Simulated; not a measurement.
Computed results, one entry a study.

```xyz
2
Lattice="3.310 0.000 0.000 0.000 3.310 0.000 0.000 0.000 3.310" Properties=species:S:1:pos:R:3 pbc="T T T" subject="CdAg (Pm-3m): phonons and vibrational spectra" method="DFT PBEsol, scalar-relativistic, plane waves, PAW; PAW set soft_1" program="unnamed code" settings_of_one_run="cutoff 420 eV, 12×12×12 k-mesh, 4×4×4 q-mesh, Methfessel-Paxton occupations, smearing width 0.2 eV, PAW set soft 1" cost="4 runs, 3.8 min in all on 4 threads of Intel Xeon Platinum 8488C (Sapphire Rapids), shared host (the runs of this entry)" notes="The program’s warnings: eigensolver not converged and vibrations at or below zero. With no gap, or one that is small against the smearing, the frequencies hang on the k mesh and the smearing, most of all near Kohn anomalies. The phonon runs are without spin polarisation, although the cell has an odd electron count. The PAW files were made for PBE and serve the other functionals too. A phonon run warned that its eigensolver left some bands unconverged in a pass. These are harmonic frequencies at zero temperature: anharmonic shifts, linewidths and thermal expansion are left out." space_group_after_relaxation_within_0p01_a="Pm-3m" volume_per_atom="18.1 Å³" electronic_character="no gap on this mesh" highest_optical_mode_at_the_zone_centre_no_lo_to_term="136 cm⁻¹" lowest_optical_zone_centre_mode="136 cm⁻¹" lowest_mode_on_the_q_mesh_acoustic_modes_at_gamma_apart="-17.0 cm⁻¹" highest_frequency_on_the_path_or_at_a_solved_wavevector="160 cm⁻¹" imaginary_modes_on_the_4x4x4_q_mesh="yes"
Cd    1.655    1.655    1.655
Ag    0.000    0.000    0.000
```

[Logs are printed without paths, hosts, clocks, repeated set-up lines and the standing remarks that a program may print on its own settings, such as how far it seeks lower states.]

[Hosts, paths, dates, database ids (printed as entryN), source tags and the programs' standing remarks are cut or masked in the printed files.]
